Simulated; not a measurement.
# F_C in SiC (F-43m), charge +2

How does the lattice of SiC (F-43m) respond to F_C at charge +2, and which states lie at the filling edge? The model is a cell of 54 host atoms with 1 C taken out and 1 F put in.

Main program and level: unnamed code; plane-wave PAW DFT, r2SCAN; relaxation and single points of a defect supercell at fixed charge in a uniform background.

## 1. Starting point

The cell holds 54 atoms: 27 Si, 26 C and 1 F. Cell: a = 9.242 Å, b = 9.242 Å, c = 9.242 Å, α = 60.0°, β = 60.0°, γ = 60.0°. It derives from SiC (space group F-43m). Nearest the centre at fractional (0.417, 0.417, 0.417): F28 at 0.00 Å, Si29 at 1.89 Å, Si33 at 1.89 Å, Si45 at 1.89 Å, Si27 at 1.89 Å, C46 at 3.08 Å, C34 at 3.08 Å, C16 at 3.08 Å. The cell carries charge +2.

As a file:

```xyz
54
Lattice="0.0000 6.5349 6.5349 6.5349 0.0000 6.5349 6.5349 6.5349 0.0000" Properties=species:S:1:pos:R:3 pbc="T T T"
Si    0.0000    0.0000    0.0000
C     1.0891    1.0891    1.0891
Si    2.1783    2.1783    0.0000
C     3.2674    3.2674    1.0891
Si    4.3566    4.3566    0.0000
C     5.4457    5.4457    1.0891
Si    2.1783    0.0000    2.1783
C     3.2674    1.0891    3.2674
Si    4.3566    2.1783    2.1783
C     5.4457    3.2674    3.2674
Si    6.5349    4.3566    2.1783
C     7.6240    5.4457    3.2674
Si    4.3566    0.0000    4.3566
C     5.4457    1.0891    5.4457
Si    6.5349    2.1783    4.3566
C     7.6240    3.2674    5.4457
Si    8.7132    4.3566    4.3566
C     9.8023    5.4457    5.4457
Si    0.0000    2.1783    2.1783
C     1.0891    3.2674    3.2674
Si    2.1783    4.3566    2.1783
C     3.2674    5.4457    3.2674
Si    4.3566    6.5349    2.1783
C     5.4457    7.6240    3.2674
Si    2.1783    2.1783    4.3566
C     3.2674    3.2674    5.4457
Si    4.3566    4.3566    4.3566
F     5.4457    5.4457    5.4457
Si    6.5349    6.5349    4.3566
C     7.6240    7.6240    5.4457
Si    4.3566    2.1783    6.5349
C     5.4457    3.2674    7.6240
Si    6.5349    4.3566    6.5349
C     7.6240    5.4457    7.6240
Si    8.7132    6.5349    6.5349
C     9.8023    7.6240    7.6240
Si    0.0000    4.3566    4.3566
C     1.0891    5.4457    5.4457
Si    2.1783    6.5349    4.3566
C     3.2674    7.6240    5.4457
Si    4.3566    8.7132    4.3566
C     5.4457    9.8023    5.4457
Si    2.1783    4.3566    6.5349
C     3.2674    5.4457    7.6240
Si    4.3566    6.5349    6.5349
C     5.4457    7.6240    7.6240
Si    6.5349    8.7132    6.5349
C     7.6240    9.8023    7.6240
Si    4.3566    4.3566    8.7132
C     5.4457    5.4457    9.8023
Si    6.5349    6.5349    8.7132
C     7.6240    7.6240    9.8023
Si    8.7132    8.7132    8.7132
C     9.8023    9.8023    9.8023
```

Screening for the image-charge correction: ε∞ = 7.06, ε0 = 10.43, computed on the host (DFPT, PBEsol, on the r2SCAN cell), and a cell off the functional's own equilibrium shifts the ionic part.

The cell's shortest repeat is 9.2 Å.

Spin is on, and the cell's moment is fixed at 1 μB.

## 2. Geometry, r2SCAN

Random displacements of about 0.05 Å break the site symmetry at the start, so that the relaxation can reach a distorted minimum if there is one. Forces are taken on a 2×2×2 shifted mesh. The cell holds 2 electrons fewer than the neutral one, with a uniform background that keeps it neutral on the whole. The electron count is odd, so at least one spin is unpaired; this run locks the moment at 1 μB.

The input, qp2_M1.relax/input.yaml:

```yaml
crystal:
  lattice:
    - [0.0, 2.17829624, 2.17829624]
    - [2.17829624, 0.0, 2.17829624]
    - [2.17829624, 2.17829624, 0.0]
  atoms:
    - { symbol: Si, position: [0.0, 0.0, 0.0] }
    - { symbol: C, position: [0.25, 0.25, 0.25] }
  supercell: [3, 3, 3]
  defects: [{ substitution: { at: 27, symbol: F } }]
total_charge: 2
basis:
  ecutwfc: 500
  xc_grid: 2
hamiltonian:
  xc: r2scan
  pseudopotentials: { kind: paw, paw: { folder: soft_1 } }
kpoints:
  mp_grid: { grid: [2, 2, 2], shift: [0.5, 0.5, 0.5] }
magnetization:
  spin_polarized: true
  initial_magnetization: 1
  spin_locking: { lock_magnetization: hard }
scf:
  occupations: { method: fixed }
  max_iter: 60
output:
  forces: true
  charged_corrections: { epsilon: 7.06, static_epsilon: 10.43 }
relax:
  f_tol: 0.02
  max_steps: 80
  random_displacement: { amplitude: 0.05, seed: 5864 }
checkpoint:
  write: "../qp2_M1.relax.run"
  compress: false
  write_wavefunctions: true
  write_every: 100000
```

The run is started by

```
$ dft run input.yaml --threads 4 --pin off --max-ram 7536MiB --backend cpu --events-out ev --progress --plain --runs-dir out
```

Numbers of over 12 decimals in the logs are rounded to 6 here.

Log:

```text
[... repeated set-up lines and file paths are left out, and long positions are rounded to six places ...]
Warning: This run holds its total moment fixed (magnetization.spin_locking.lock_magnetization: hard) and mixes its density by anderson or broyden (scf.mixing.algorithm, typed or taken by auto). [...]
Engine: dft, x86_64-unknown-linux-gnu
Pseudopotentials: kind: paw
Pseudopotential: Si, paw, valence charge 4, recommended cutoff 500 eV (meta_gga), soft_1/Si.paw
Pseudopotential: C, paw, valence charge 4, recommended cutoff 500 eV (meta_gga), soft_1/C.paw
Pseudopotential: F, paw, valence charge 7, recommended cutoff 500 eV (meta_gga), soft_1/F.paw
Functional definition: r2SCAN
  parameter k0 = 0.174
  parameter k1 = 0.065
  parameter a1 = 4.9479
  exchange = r2scan_x(k0 = k0, k1 = k1, a1 = a1)
  correlation = r2scan_c
Crystal: 54 atoms, lattice volume = 558.142 Å³
Basis set: ecut = 500 eV, 14163 PW (Γ), exchange–correlation on 144×144×144 points (8 copies of the dense FFT grid, shifted against one another)
Bands: 163, of which v1, the nominal top of the filled ones, is band 109 counted from 1 (108 counted from 0)
Symmetry: 1 space group operations
k-points: 4 of 8 (time reversal used)
Non-local potential: Si, projectors of the file, l = 0: 2, l = 1: 2, l = 2: 1
Non-local potential: C, projectors of the file, l = 0: 2, l = 1: 2, l = 2: 1
Non-local potential: F, projectors of the file, l = 0: 2, l = 1: 2, l = 2: 1
PAW form: soft (Blöchl's): semilocal exchange-correlation on the pseudo side does not see the compensation charge
PAW frozen core: Si, regenerated for the run's functional (the file was generated under x = pbe(κ = 0.804, μ = 0.219515), c = pbe(β = 0.066725))
PAW frozen core: C, regenerated for the run's functional (the file was generated under x = pbe(κ = 0.804, μ = 0.219515), c = pbe(β = 0.066725))
PAW frozen core: F, regenerated for the run's functional (the file was generated under x = pbe(κ = 0.804, μ = 0.219515), c = pbe(β = 0.066725))
PAW one-centre angular grid: Si, 302 points (default); XC on 160 Gauss nodes
PAW one-centre angular grid: C, 302 points (default); XC on 219 of its mesh's 2255 points in the sphere
PAW one-centre angular grid: F, 302 points (default); XC on 160 Gauss nodes
Initial density: superposition of atomic densities (chi_scale 0.1, normalization cell, long waves kept (reshape's long-wave potential 0.86 eV rms))
Starting moments: Σ|m| = 1 μB on 54 of 54 sites
Initial wavefunctions: pseudopotential atomic-orbital guess
Functional: x = r2scan, c = r2scan; τ floored in thin density (d = 2e-4 eV/Å³)
SCF iter   1: F=—  HF=-24710.776092 eV  |F-HF|=—  |Δ(HF+E_count)|=         —  Δρ=9.37e-2 (↑9.29e-2 ↓9.37e-2)  dr2=3.00e2  dr2_τ=4.43e0  dr2_m=5.06e-3  M=1.000 μB ∫|m|=1.000 μB  β_m=1.20  ethr=3.10e-3  ⟨swp⟩=5.0  Hψ=4540  notcnv=0  defer=406
preconditioner: auto → Resta (q_TF=auto, 2.331 Å⁻¹)  ε∞=3.8  [insulator: Δε(μ)=0.135 eV  Ē_g=13.722 eV  n_scr=112 (ndim 8)  ℏωp=23.2 eV  f_vac=0.000  ε∞_Penn≈3.8]
spin=Collinear: Resta preconditioning applied to the charge; magnetization (m = ρ↑ − ρ↓) channel mixes plain (no charge-response kernel on spin).
SCF iter   2: F=—  HF=-24654.193883 eV  |F-HF|=—  |Δ(HF+E_count)|=    5.66e1  Δρ=4.54e-2 (↑4.51e-2 ↓4.54e-2)  dr2=7.80e1  dr2_τ=3.95e-1  dr2_m=2.62e-3  M=1.000 μB ∫|m|=1.025 μB  β_m=1.20  ethr=3.10e-3  ⟨swp⟩=4.8  Hψ=3878  notcnv=0  defer=415  κ⁻¹=1.0e0(r=1)
SCF iter   3: F=—  HF=-24637.862176 eV  |F-HF|=—  |Δ(HF+E_count)|=    1.63e1  Δρ=2.21e-2 (↑2.21e-2 ↓2.20e-2)  dr2=1.34e1  dr2_τ=8.52e-2  dr2_m=4.50e-3  M=1.000 μB ∫|m|=1.071 μB  β_m=1.20  ethr=3.10e-3  ⟨swp⟩=4.9  Hψ=2453  notcnv=0  defer=416  κ⁻¹=1.0e-1(r=2)
SCF iter   4: F=—  HF=-24636.631838 eV  |F-HF|=—  |Δ(HF+E_count)|=    1.23e0  Δρ=1.24e-2 (↑1.23e-2 ↓1.24e-2)  dr2=2.18e0  dr2_τ=1.58e-2  dr2_m=5.37e-4  M=1.000 μB ∫|m|=1.085 μB  β_m=1.20  ethr=3.10e-3  ⟨swp⟩=4.5  Hψ=2474  notcnv=0  defer=418  κ⁻¹=4.4e-3(r=3)
SCF iter   5: F=—  HF=-24636.684162 eV  |F-HF|=—  |Δ(HF+E_count)|=   5.23e-2  Δρ=4.89e-3 (↑4.89e-3 ↓4.85e-3)  dr2=4.05e-1  dr2_τ=1.95e-3  dr2_m=7.60e-4  M=1.000 μB ∫|m|=1.076 μB  β_m=1.20  ethr=1.01e-3  ⟨swp⟩=2.8  Hψ=2261  notcnv=0  defer=420  κ⁻¹=1.3e-3(r=4)
SCF iter   6: F=—  HF=-24636.722752 eV  |F-HF|=—  |Δ(HF+E_count)|=   3.86e-2  Δρ=1.47e-3 (↑1.47e-3 ↓1.43e-3)  dr2=2.87e-2  dr2_τ=5.05e-4  dr2_m=1.79e-4  M=1.000 μB ∫|m|=1.070 μB  β_m=1.20  ethr=1.87e-4  ⟨swp⟩=3.6  Hψ=1822  notcnv=0  defer=420  κ⁻¹=8.7e-5(r=5)
SCF iter   7: F=—  HF=-24636.725551 eV  |F-HF|=—  |Δ(HF+E_count)|=   2.80e-3  Δρ=6.73e-4 (↑6.73e-4 ↓6.55e-4)  dr2=7.28e-3  dr2_τ=5.62e-5  dr2_m=7.27e-5  M=1.000 μB ∫|m|=1.066 μB  β_m=1.20  ethr=1.32e-5  ⟨swp⟩=3.9  Hψ=1822  notcnv=0  defer=420  κ⁻¹=2.1e-5(r=6)
SCF iter   8: F=—  HF=-24636.727066 eV  |F-HF|=—  |Δ(HF+E_count)|=   1.51e-3  Δρ=3.70e-4 (↑3.13e-4 ↓3.70e-4)  dr2=1.83e-3  dr2_τ=1.94e-5  dr2_m=2.47e-5  M=1.000 μB ∫|m|=1.066 μB  β_m=1.20  ethr=3.35e-6  ⟨swp⟩=2.5  Hψ=2174  notcnv=0  defer=420  κ⁻¹=8.7e-6(r=7)
SCF iter   9: F=—  HF=-24636.727413 eV  |F-HF|=—  |Δ(HF+E_count)|=   3.48e-4  Δρ=9.10e-5 (↑8.77e-5 ↓9.10e-5)  dr2=1.38e-4  dr2_τ=9.49e-7  dr2_m=2.23e-6  M=1.000 μB ∫|m|=1.066 μB  β_m=1.20  ethr=8.42e-7  ⟨swp⟩=2.5  Hψ=1808  notcnv=0  defer=420  κ⁻¹=1.1e-6(r=8)
SCF iter  10: F=—  HF=-24636.727449 eV  |F-HF|=—  |Δ(HF+E_count)|=   3.56e-5  Δρ=5.26e-5 (↑5.26e-5 ↓5.17e-5)  dr2=4.47e-5  dr2_τ=3.38e-7  dr2_m=7.83e-8  M=1.000 μB ∫|m|=1.066 μB  β_m=1.20  ethr=6.37e-8  ⟨swp⟩=2.5  Hψ=1708  notcnv=0  defer=420  κ⁻¹=5.8e-7(r=8)
SCF iter  11: F=—  HF=-24636.727463 eV  |F-HF|=—  |Δ(HF+E_count)|=   1.39e-5  Δρ=2.03e-5 (↑2.03e-5 ↓2.01e-5)  dr2=5.97e-6  dr2_τ=4.09e-8  dr2_m=6.94e-8  M=1.000 μB ∫|m|=1.066 μB  β_m=1.20  ethr=4.61e-9  ⟨swp⟩=3.5  Hψ=3959  notcnv=0  κ⁻¹=2.7e-7(r=8)
SCF iter  12: F=-24636.727466 eV  HF=-24636.727465 eV  |F-HF|=3.50e-7  |Δ(HF+E_count)|=   2.31e-6  Δρ=9.68e-6 (↑9.55e-6 ↓9.68e-6)  dr2=1.54e-6  dr2_τ=9.49e-9  dr2_m=8.00e-9  M=1.000 μB ∫|m|=1.066 μB  ethr=2.75e-9  ⟨swp⟩=3.5  Hψ=3059  notcnv=0
SCF 1 converged in 12 iterations: F = -24636.727466 eV  dr2 = 1.54e-6
  greatest PAW one-centre occupation: 0.963 electrons in one spin orbital (limit 2), on the F atom at site 27 (counted from 0), in its partial waves of l = 0
relax step   1: F+E_penalty+E_count = -24636.72746566 eV  Δ(F+E_penalty+E_count) = +0.000e0 eV  max|allowed force component| = 4.489e0 eV/Å  Δτ_max = 0.0000 Å  (12 SCF iters, dr2 threshold 1.00e-5 eV, accepted)
[... the SCF cycles and remarks between the steps are left out from here to the last step ...]
[...]
relax step  10: F+E_penalty+E_count = -24641.66966070 eV  Δ(F+E_penalty+E_count) = -2.523e-2 eV  max|allowed force component| = 4.785e-2 eV/Å  Δτ_max = 0.0993 Å  (8 SCF iters, dr2 threshold 2.57e-5 eV, accepted)
relax step  11: F+E_penalty+E_count = -24641.67014390 eV  Δ(F+E_penalty+E_count) = -4.832e-4 eV  max|allowed force component| = 4.246e-2 eV/Å  Δτ_max = 0.0071 Å  (8 SCF iters, accepted)
relax step  12: F+E_penalty+E_count = -24641.66889074 eV  Δ(F+E_penalty+E_count) = +1.253e-3 eV  max|allowed force component| = 1.067e-1 eV/Å  Δτ_max = 0.0467 Å  (10 SCF iters, rejected (line search))
relax step  13: F+E_penalty+E_count = -24641.67217729 eV  Δ(F+E_penalty+E_count) = -2.033e-3 eV  max|allowed force component| = 3.859e-2 eV/Å  Δτ_max = 0.0234 Å  (10 SCF iters, accepted)
relax step  14: F+E_penalty+E_count = -24641.67725148 eV  Δ(F+E_penalty+E_count) = -5.074e-3 eV  max|allowed force component| = 2.944e-2 eV/Å  Δτ_max = 0.1000 Å  (10 SCF iters, dr2 threshold 1.17e-6 eV, accepted)
relax step  15: F+E_penalty+E_count = -24641.67804525 eV  Δ(F+E_penalty+E_count) = -7.938e-4 eV  max|allowed force component| = 1.189e-2 eV/Å  Δτ_max = 0.0290 Å  (9 SCF iters, dr2 threshold 5.04e-7 eV, accepted)
iter 1 solved again at ethr=1.09e-11 eV; its pass at ethr=3.10e-3 eV (dr2=2.36e-8 eV) is discarded
SCF iter   1: F=—  HF=-24641.678045 eV  |F-HF|=—  |Δ(HF+E_count)|=         —  Δρ=1.88e-6 (↑1.85e-6 ↓1.88e-6)  dr2=2.36e-8  dr2_τ=9.01e-10  dr2_m=3.99e-10  M=1.000 μB ∫|m|=1.135 μB  β_m=1.20  ethr=1.09e-11  ⟨swp⟩=1.0  Hψ=3072  notcnv=0  defer=395
SCF iter   2: F=-24641.678045 eV  HF=-24641.678045 eV  |F-HF|=5.66e-9  |Δ(HF+E_count)|=   6.19e-9  Δρ=1.35e-6 (↑1.33e-6 ↓1.35e-6)  dr2=1.23e-8  dr2_τ=4.93e-10  dr2_m=2.92e-11  M=1.000 μB ∫|m|=1.135 μB  ethr=1.09e-11  ⟨swp⟩=1.9  Hψ=2996  notcnv=0
SCF 16 converged in 2 iterations: F = -24641.678045 eV  dr2 = 1.23e-8
relax step  16: F+E_penalty+E_count = -24641.67804525 eV  Δ(F+E_penalty+E_count) = -2.903e-9 eV  max|allowed force component| = 1.189e-2 eV/Å  Δτ_max = 0.0000 Å  (2 SCF iters, accepted)
NSCF: frozen V_eff on 4 k-points
the band table was solved once a step of the walk had ended and its energy, with any forces and stress, was formed, with the checks that follow a solve (7530 applications of the Hamiltonian). They found nothing against the state; [...]
iter 1 solved again at ethr=5.69e-12 eV; its pass at ethr=3.10e-3 eV (dr2=1.23e-8 eV) is discarded
SCF iter   1: F=—  HF=-24641.678045 eV  |F-HF|=—  |Δ(HF+E_count)|=         —  Δρ=1.35e-6 (↑1.33e-6 ↓1.35e-6)  dr2=1.23e-8  dr2_τ=4.93e-10  dr2_m=2.88e-11  M=1.000 μB ∫|m|=1.135 μB  β_m=1.20  ethr=5.69e-12  ⟨swp⟩=1.0  Hψ=3640  notcnv=0
SCF iter   2: F=-24641.678045 eV  HF=-24641.678045 eV  |F-HF|=3.50e-9  |Δ(HF+E_count)|=   3.05e-9  Δρ=9.77e-7 (↑9.77e-7 ↓9.77e-7)  dr2=6.83e-9  dr2_τ=2.61e-10  dr2_m=2.62e-12  M=1.000 μB ∫|m|=1.135 μB  ethr=5.69e-12  ⟨swp⟩=2.0  Hψ=2202  notcnv=0
SCF 17 converged in 2 iterations: F = -24641.678045 eV  dr2 = 6.83e-9
NSCF: frozen V_eff on 4 k-points
the band table was solved once a step of the walk had ended and its energy, with any forces and stress, was formed, with the checks that follow a solve (4851 applications of the Hamiltonian). They found nothing against the state; [...]
SCF converged after 2 iterations
Stability not checked: this state was not tested for a lower state beside it, because the mixer in use, unlike msr1, does not test its closes by its own steps (another_mixer; see scf.mixing.algorithm and scf.lower_state_search)
Magnetization: 1.0000 μB (109.0000 up, 108.0000 down)
Absolute magnetization: 1.1379 μB (∫|ρ↑−ρ↓|, with the PAW one-centre terms)
Spin contamination: 0.0044 ħ² per cell (⟨S²⟩ above its minimum at these occupations)
Per-site moments (μB) at R_I (Å): [(0.000975257, 0.776663), (0.00246459, 0.775593), (0.00500433, 0.775593), [... 51 left out ...]
Free energy (F): -24641.678045 eV
Harris-Foulkes:  -24641.678045 eV  (|F-HF|=3.50e-9)
Internal energy: -24641.678045 eV  (E = F + TS)
E sigma→0 (E₀):  -24641.678045 eV
Fermi energy:    10.858776 (↑ 10.858776, ↓ 9.162628) eV
--- Per-component energies (eV) ---
  E_band       = 628.499159
  E_kinetic    = 3693.827442
  E_local      = -3139.649790  (includes V_loc(G=0)·N_el)
  E_nonlocal   = 1246.159392
  E_hartree    = 1098.362006
  E_xc         = -2747.805354
  E_vxc        = -3199.951819  (∫ρ·V_xc dr)
  E_paw        = -16842.045473  (= ΣΔE_a)
  E_vpaw       = -320.078188  (= ΣTr[D̂ρ^β])
  E_aug_tail   = 0.000680  (compensation charges beyond the density's cutoff)
  E_vtau       = 151.467370  (kinetic-family band-sum trace: ∫τ·v_τ [+ j·A + Jᵃ·Aᵃ] dr)
  E_ewald      = -7947.787743
  E_core_change = -2.739206  (= ΣΔE_core)
  E_smearing   = -0.000000  (= −TS)
  E_closure    = -0.000000  (closes the sum)
  E_deformation_potential = 36.041130  (in the stress; not in F)
  Σ components = -24641.678045   (vs F -24641.678045, Δ=0.00e0)
--- Forces (eV/Å), atoms counted from 1 ---
  atom   1  Si    -0.00036035    -0.00078976    -0.00041088
  atom   2  C     -0.00000417     0.00033318     0.00016316
  [... 9 atoms left out ...]
  atom  12  C     -0.00345402     0.00204480     0.00651690
  [... 3 atoms left out ...]
  atom  16  C      0.00176017    -0.00283617     0.00158247
  [... 10 atoms left out ...]
  atom  27  Si     0.00289529     0.00355432    -0.01195876
  atom  28  F      0.00303732     0.00377793     0.00122185
  atom  29  Si    -0.00241168     0.00205692    -0.00891469
  atom  30  C      0.00315994     0.00296959     0.00362694
  [... 2 atoms left out ...]
  atom  33  Si    -0.00404418     0.00117150    -0.00490837
  atom  34  C      0.00459570     0.00505219     0.00552259
  [... 10 atoms left out ...]
  atom  45  Si     0.00270343    -0.00393446    -0.00836464
  atom  46  C      0.00638603     0.00466399     0.00577864
  [... 8 atoms left out ...]
  max |Σ_I F_I| component: 3.51e-3 eV/Å
--- Charged-cell corrections in eV (Makov–Payne, q = +2.000 e, ε = 10.430) ---
  F (periodic)     = -24641.678045  (uncorrected; the corrections below are reported, never added to it)
  E_corr1          = +0.968625  (monopole, q²α_M/2εL)
  F Makov-Payne    = -24640.709420  (F + E_corr1; no measured alignment; for a localised charge, not one spread in a band: unchecked)
  no potential alignment in this run, which stands beside a crystal: run the host's input off dft write-host-input, and read the two finished runs by dft place-levels (neither reads a slab, a wire or a sheet, whose cell leaves a vacuum)
--- Band table (eV; the first three rows and the last of 8) ---
  k-point 0 ↑: bands = ["-18.3987", "-6.6647", "-5.6220", "-5.0640", [... 155 left out ...] "17.8851", "18.0793", "18.1775", "18.1966"]
  k-point 1 ↑: bands = ["-18.3987", "-6.3317", "-5.9460", "-5.5865", [... 155 left out ...] "17.8905", "17.9765", "18.0883", "18.1510"]
  [... further k-points left out ...]
--- Relaxed structure (16 steps of the walk, 15 accepted, 0 SCFs on fresh bases) ---
  F+E_penalty+E_count = -24641.67804525 eV   max|allowed force component| = 1.189e-2 eV/Å
  atoms:
    - { symbol: Si, position: [-0.000370, 0.000165, 2.003554106601554e-5] }
    - { symbol: C, position: [0.083108, 0.083645, 0.083514] }
    [... 9 atoms left out ...]
    - { symbol: C, position: [0.082738, 0.417652, 0.749717] }
    [... 3 atoms left out ...]
    - { symbol: C, position: [0.081503, 0.749588, 0.418369] }
    [... 10 atoms left out ...]
    - { symbol: Si, position: [0.319608, 0.320155, 0.320252] }
    - { symbol: F, position: [0.403907, 0.404709, 0.453088] }
    - { symbol: Si, position: [0.324350, 0.324945, 0.693320] }
    - { symbol: C, position: [0.417107, 0.417653, 0.749614] }
    [... 2 atoms left out ...]
    - { symbol: Si, position: [0.319433, 0.708317, 0.319956] }
    - { symbol: C, position: [0.417772, 0.749547, 0.418361] }
    [... 10 atoms left out ...]
    - { symbol: Si, position: [0.707874, 0.319965, 0.319890] }
    - { symbol: C, position: [0.749018, 0.418313, 0.418352] }
    [... 8 atoms left out ...]
```

Wall time 17 min (4 threads of Intel Xeon Platinum 8259CL at 2.50GHz (Skylake/Cascade Lake), shared host); peak memory 3.3 GiB; 63 min of CPU time.

The steps of the relaxation:

| step | energy less that of the first step (eV) | largest force component (eV/Å) |
| --- | --- | --- |
| 1 | 0.0000 | 4.4894 |
| 2 | -3.6894 | 2.1170 |
| 3 | -4.8409 | 0.4129 |
| 4 | -4.9075 | 0.0624 |
| 5 | -4.9083 | 0.0205 |
| 6 | -4.9084 | 0.0222 |
| 7 | -4.9085 | 0.0259 |
| 8 | -4.9109 | 0.2035 |
| 9 | -4.9170 | 0.1807 |
| 10 | -4.9422 | 0.0479 |
| 11 | -4.9427 | 0.0425 |
| 12 | -4.9414 | 0.1067 |
| 13 | -4.9447 | 0.0386 |
| 14 | -4.9498 | 0.0294 |
| 15 | -4.9506 | 0.0119 |
| 16 | -4.9506 | 0.0119 |

Relaxation step 12 was tried and not accepted.

The atoms that moved most (Å, from the sites as typed, ahead of the random displacement, the mean shift of all atoms taken out):

| atom | dx | dy | dz | length |
| --- | --- | --- | --- | --- |
| Si45 | -0.182 | 0.178 | 0.182 | 0.313 |
| Si33 | 0.178 | -0.182 | 0.181 | 0.312 |
| Si27 | -0.178 | -0.178 | -0.176 | 0.308 |
| F28 | 0.153 | 0.151 | -0.162 | 0.269 |
| Si29 | 0.112 | 0.112 | -0.114 | 0.195 |
| Si39 | -0.021 | -0.005 | 0.005 | 0.022 |
| Si15 | -0.005 | -0.021 | 0.005 | 0.022 |
| Si51 | -0.005 | -0.005 | 0.021 | 0.022 |

The largest force component ends at 0.0119 eV/Å, within the tolerance of 0.02 eV/Å. The energy fell by 4.95 eV, counted from the randomly displaced start.

Neighbours of F28 at the end:

| atom | distance (Å) |
| --- | --- |
| Si29 | 1.813 |
| Si27 | 2.291 |
| Si33 | 2.305 |
| Si45 | 2.308 |
| C12 | 2.859 |
| C24 | 2.860 |
| C30 | 2.866 |
| C10 | 3.087 |
| C22 | 3.088 |
| C16 | 3.095 |
| C40 | 3.097 |
| C34 | 3.102 |
| C46 | 3.103 |

(Continued in part 2 of 2.)

[Logs are printed without paths, hosts, clocks, repeated set-up lines and the standing remarks that a program may print on its own settings, such as how far it seeks lower states.]

[Hosts, paths, dates, database ids (printed as entryN), source tags and the programs' standing remarks are cut or masked in the printed files.]

[A defect's name tells the site on which it was built; relaxed atoms can leave that site.]

[For some hosts the program warned that the k-mesh of the response run may be too coarse for force constants and the static dielectric constant; such warnings are not shown here.]
